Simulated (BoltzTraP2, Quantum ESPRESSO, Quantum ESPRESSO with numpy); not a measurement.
# MgS: electron mobility, acoustic against temperature, fitted and tested on a withheld row

System: MgS, 1 Mg and 1 S in the cell, space group F-43m. Cell as run: a = 3.994, b = 3.994, c = 3.994 Å, angles 60.0, 60.0, 60.0°, 2 atoms. From the study “MgS: polar coupling, polarons and model mobilities”.

Method: DFT PBEsol, scalar-relativistic, plane waves, GBRV ultrasoft pseudopotentials (Quantum ESPRESSO 7.5). Settings shared by all rows: cutoff 45 Ry, fixed occupations. The relaxation-time mobilities include in-scattering, computed again from the inputs after a first pass without it. The continuum model cannot tell whether a carrier traps itself on a few atoms, as holes do in many halides and oxides. Two models stand side by side: the polaron model dresses the carrier and counts polar modes alone, while the relaxation-time model keeps the bare mass and adds acoustic and impurity scattering, so their mobilities need not agree. Hellwarth's formula also reads low where kT is well under the phonon energy, by about 3kT/2ħω. These are closed-form models on parabolic, isotropic bands, good for trends.

Models at n = N_ionised = 1e16 cm^-3; no intervalley or optical deformation scattering.

The table, with one value held back:

```csv
temperature (K),"electron mobility, acoustic (cm²/Vs)"
100,258000
150,141000
200,?
300,49800
400,32400
500,23200
700,14000
```

Q: Fit the rows given and predict the electron mobility, acoustic at temperature = 200 K.

**Law.** Phonon-limited mobilities often follow a power of the temperature over a limited range, a straight line of ln μ against ln T. Only rows from 200 K up are used. In symbols, ln μ = c0 + c1 ln T, with electron mobility, acoustic in cm²/Vs.

**Fit.** Least squares on 4 rows: the means are 6.11525 for ln T and 10.2001 for ln μ; the sums about the means are Sxx = 0.384441 and Sxy = -0.575787. So c1 = Sxy/Sxx = -1.4977 and c0 = 10.2001 − c1 × 6.11525 = 19.359.

```csv
temperature (K),ln T,ln μ,computed,fit,computed − fit
300,5.7038,10.8158,49800,49832.3,-32.3
400,5.9915,10.3859,32400,32387.6,12.4
500,6.2146,10.0519,23200,23188.1,11.9
700,6.5511,9.5468,14000,14008.5,-8.5
```

The exponent is c1 = -1.5, so μ goes as T^-1.5 over this range. This recovers the T^(−3/2) law that the deformation-potential formula has built in.

**Prediction.** At temperature = 200 K, ln T = 5.2983, the fit gives ln μ = 11.4237, so the law predicts 91467.2 cm²/Vs. The computed value is 91500 cm²/Vs, 32.8 above the prediction (under 0.1 % of it). The row lies beyond the fitted rows, so this is an extrapolation.

Measured cost of this study's runs, whether or not they are used above (PBEsol, MgS, 2 atoms), on shared hosts:

| program | run | k-mesh | cutoff | dense mesh | hardware | runs | wall time |
| --- | --- | --- | --- | --- | --- | --- | --- |
| Quantum ESPRESSO's pw.x | SCF | 6×6×6 | 45 Ry | – | 4 MPI ranks of Arm Neoverse V2 | 6 | 2.4 to 3.8 s each |
| Quantum ESPRESSO's pw.x | cell relaxation | 6×6×6 | 45 Ry | – | 4 MPI ranks of Arm Neoverse V2 | 1 | 11 s |
| Quantum ESPRESSO's pw.x | states at fixed density | 20×20×20 | 45 Ry | 20×20×20 | 4 MPI ranks of Arm Neoverse V2 | 1 | 18 s |
| Quantum ESPRESSO's pw.x | bands at fixed density | – | 45 Ry | – | 4 MPI ranks of Arm Neoverse V2 | 8 | 1.3 to 15 s each |
| BoltzTraP2 | BoltzTraP2 interpolation and integration | – | – | 20×20×20 | 4 threads of Arm Neoverse V2 | 1 | 6 s |
| Quantum ESPRESSO's pw.x | relaxation of atoms | 6×6×6 | 45 Ry | – | 4 MPI ranks of Arm Neoverse V2 | 2 | 11 to 13 s each |
| Quantum ESPRESSO's ph.x | phonons by linear response | 6×6×6 | 45 Ry | – | 4 MPI ranks of Arm Neoverse V2 | 1 | 39 s |
| Quantum ESPRESSO's dynmat.x | zone-centre modes, IR and Raman | 6×6×6 | 45 Ry | – | 1 thread of Arm Neoverse V2 | 2 | 0.47 s each |

Each time is that of one step. Some steps read the files of earlier runs, which need not all be listed here.

[Launcher and loader lines and one remark on files are left out of these logs.]

[Logs are printed without paths, hosts, clocks, repeated set-up lines and the standing remarks that a program may print on its own settings, such as how far it seeks lower states.]

[Hosts, paths, dates, database ids (printed as entryN), source tags and the programs' standing remarks are cut or masked in the printed files.]
